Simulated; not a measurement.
# Optical response of a layer of PbSeS (model structure), part 2 of 2

A sheet has no bulk dielectric constant, so the results for PbSeS (model structure) are given per area. The structure is a model built here, which may or may not match a known phase.

DFT, PBE, plane-wave PAW, default files, scalar-relativistic, independent-particle optical response without local fields.

So far. Step 3 (Ground state and bands): There is a gap, 0.24 eV on the path, so no carriers' term is needed.

## (3) Ground state and bands (continued)

Level of this step: DFT, PBE, plane-wave PAW, default files, scalar-relativistic, ground state.

The electronic bands at the labelled points (eV, zero at the Fermi level; v1 is the highest filled band, c1 the lowest empty one):

```tsv
point	v4	v3	v2	v1	c1	c2	c3	c4
Γ	-0.96	-0.96	-0.14	-0.14	0.55	3.01	4.68	4.68
halfway	-1.79	-1.68	-0.91	-0.29	0.91	3.88	5.27	5.40
M	-2.23	-2.21	-0.76	-0.46	0.11	3.93	5.41	5.60
halfway	-2.88	-2.40	-0.90	-0.74	0.67	4.72	5.18	5.68
K	-3.24	-3.00	-0.95	-0.82	0.89	5.02	5.11	6.26
halfway	-2.61	-1.51	-0.96	-0.60	1.09	4.64	4.73	5.44
Γ	-0.96	-0.96	-0.14	-0.14	0.55	3.01	4.68	4.68
```

## (4) Spectrum

The spectrum is a sum over vertical transitions between filled and empty bands at the fixed density, so many empty bands are needed.

This step: DFT, PBE, plane-wave PAW, default files, scalar-relativistic, independent-particle optical response without local fields.

input.yaml reads:

```yaml
crystal:
  lattice:
    - [3.9316017518, 5.9e-09, 0.0]
    - [-1.965800881, 3.4048669917, 0.0]
    - [0.0, 0.0, 29.9755068379]
  atoms:
    - { symbol: Pb, position: [0.3333333333, 0.6666666667, 0.3148353737] }
    - { symbol: Se, position: [0.0, 0.0, 0.3712810994] }
    - { symbol: S, position: [0.6666666667, 0.3333333333, 0.2639452493] }
  periodic: [true, true, false]
kpoints:
  mp_grid: { grid: [8, 8, 1] }
scf:
  occupations: { method: gaussian, width: 0.02 }
hamiltonian:
  xc: pbe
  pseudopotentials: { kind: paw }
output:
  optics:
    e_range: [0, 20]
    de: 0.05
    sigma: 0.15
    nscf_kmesh: { grid: [15, 15, 1] }
    bands: { spectra_wanted_up_to: 20 }
```

The run is started by

```bash
$ dft run input.yaml --threads 4 --pin off --max-ram 8192MiB --backend cpu --events-out ev --progress --plain --runs-dir out
```

Numbers of over 12 decimals in the logs are rounded to 6 here.

The program printed:

```text
[...]
Crystal: 3 atoms, lattice volume = 401.270 Å³
Basis set: ecut = 420 eV, 7937 PW (Γ)
Bands: 22, of which v1, the nominal top of the filled ones, is band 18 counted from 1 (17 counted from 0)
Symmetry: 6 space group operations
[...]
k-points: 10 of 64 (time reversal used)
[...]
SCF iter   1: F=—  HF=-18277.493222 eV  |F-HF|=—  |Δ(HF+E_count)|=         —  Δρ=2.26e-3  dr2=2.16e-1  ethr=1.77e-3  ⟨swp⟩=14.5  Hψ=1706  notcnv=0
[...]
SCF iter  12: F=-18277.476959 eV  HF=-18277.476959 eV  |F-HF|=1.82e-11  |Δ(HF+E_count)|=  1.02e-10  Δρ=1.50e-8  dr2=1.20e-12  ethr=1.00e-12  ⟨swp⟩=5.7  Hψ=728  notcnv=0
SCF 1 converged in 12 iterations: F = -18277.476959 eV  dr2 = 1.20e-12
[...]
output.optics: what the bands over the 126 summed would add to eps1, eps2 and the energy-loss function is held between a lower and an upper bound (5 Lanczos steps). eps1, eps2 and their loss function (loss_summed_bands) are given on every row as the summed bands alone make them. Along an axis, on a row where the two bounds hold the loss function to about 1 % of the greater of itself and 0.5 % of |1/eps|, its cell (loss_completed) is given, with the completed eps1 and eps2 that it is formed of (a cell that is left empty reads nan in the table and null in the record). The two bounds hold it so along every axis on all 401 rows up to 20.000 eV. [rest of the remark cut]
SCF converged after 12 iterations
Free energy (F): -18277.476959 eV
[...]
Internal energy: -18277.476959 eV  (E = F + TS)
E sigma→0 (E₀):  -18277.476959 eV
Fermi energy:    -6.118694 eV
[...]
--- Band table (eV; the first three rows and the last of 10) ---
  k-point 0: bands = [... 14 lower, -7.0664, -7.0664, -6.2371, -6.2371, -5.5615, -3.0923, -1.4237, -1.4237]
  k-point 1: bands = [... 14 lower, -7.3060, -7.2517, -6.9342, -6.2782, -5.0904, -2.4576, -1.6428, -1.1535]
  k-point 2: bands = [... 14 lower, -7.8968, -7.7887, -7.0207, -6.3936, -5.1980, -2.2281, -0.8347, -0.7042]
  k-point 9: bands = [... 14 lower, -9.3044, -8.8336, -7.0960, -6.8745, -5.2521, -1.0950, -1.0406, -0.0444]
```

Wall time 34 s (4 threads of AMD EPYC 9R45, shared host); peak memory 1.8 GiB.

Read-outs, printed or worked out from the files:

- static polarisability along x: 7.691 Å
- onset (0.5 % absorbance, or the direct gap if higher): 0.5729 eV
- strongest absorbance peak: 4.404 eV
- peak absorbance: 19.56 %
- least direct gap on the mesh: 0.5729 eV
- bands summed: 126
- spectra valid up to: 27.31 eV
- program's estimate of the k-sum error in Im epsilon: 0.1 %
- electrons in the f-sum: 23.01

The absorbance of the free sheet, E ∥ x or y has structure finer than the step of the table below, so its rows give means over 1 eV, whole bins alone (the curve runs from 0 to 20 eV). Peaks (eV: height): 2.5: 18.9, 4.4: 19.6, 5.8: 15.2, 6.2: 15.7, 8.6: 13.6.

Absorbance of the free sheet, E ∥ x or y against photon energy; means over each step:

```tsv
photon energy (eV)	absorbance of the free sheet, E ∥ x or y (%)
1	1.96
2	6.93
3	9.68
4	12.4
5	10.4
6	13.2
7	5.18
8	5.33
9	10.2
10	5.82
11	5.92
12	5.69
13	4.58
14	3.05
15	2.19
16	1.93
17	1.97
18	1.62
19	1.31
```

The Im polarisability per area, E ∥ x or y has structure finer than the step of the table below, so its rows give means over 1 eV, whole bins alone (the curve runs from 0 to 20 eV). Peaks (eV: height): 1.6: 5.08, 2.5: 14.9, 4.4: 8.81, 5.8: 4.88, 8.6: 2.91.

Im polarisability per area, E ∥ x or y against photon energy; means over each step:

```tsv
photon energy (eV)	Im polarisability per area, E ∥ x or y (Å)
1	3.01
2	5.81
3	6.03
4	5.58
5	3.76
6	4.02
7	1.25
8	1.11
9	2.01
10	0.979
11	0.900
12	0.791
13	0.583
14	0.354
15	0.235
16	0.193
17	0.186
18	0.144
19	0.110
```

The Re polarisability per area, E ∥ x or y by photon energy:

```tsv
photon energy (eV)	Re polarisability per area, E ∥ x or y (Å)
0	7.69
1	7.13
2	5.64
3	-0.190
4	3.35
5	-1.58
6	-1.33
7	-1.87
8	-0.310
9	-1.46
10	-1.14
11	-0.739
12	-0.732
13	-0.857
14	-0.720
15	-0.602
16	-0.463
17	-0.405
18	-0.345
19	-0.254
20	-0.160
```

## (5) Summary of results

```json
{"gap on the path": "0.243 eV", "least direct gap on the path": "0.562 eV", "static polarisability along x": "7.69 Å", "onset (0.5 % absorbance, or the direct gap if higher)": "0.573 eV", "strongest absorbance peak": "4.40 eV", "peak absorbance": "19.6 %"}
```

In words: At this level (PBE, independent particles) the PbSeS sheet has a static in-plane polarisability of 7.69 Å and absorbs 6.3 % of green light at normal incidence. The gap is indirect (0.24 eV), so absorption without phonons can begin only at the direct gap of 0.56 eV. In the base run the highest peak of the absorbance is 19.6 % of normally incident light, at 4.40 eV (E ∥ x, up to 20 eV). Excitons and phonon-assisted transitions are missing, and so are local fields; PBE gaps are as a rule too small, which pulls the onset down and the polarisability up, while the missing spin-orbit coupling works the other way with such heavy atoms. In the base run ε includes the program's bounded estimate of what the bands above those summed add. Spin-orbit coupling is left out although heavy atoms are present. In the base run the cell is 30.0 Å high, and the in-plane polarisability is (ε − 1) times that height over 4π; a run in another cell uses its own height.

[Logs are printed without paths, hosts, clocks, repeated set-up lines and the standing remarks that a program may print on its own settings, such as how far it seeks lower states.]

[Hosts, paths, dates, database ids (printed as entryN), source tags and the programs' standing remarks are cut or masked in the printed files.]
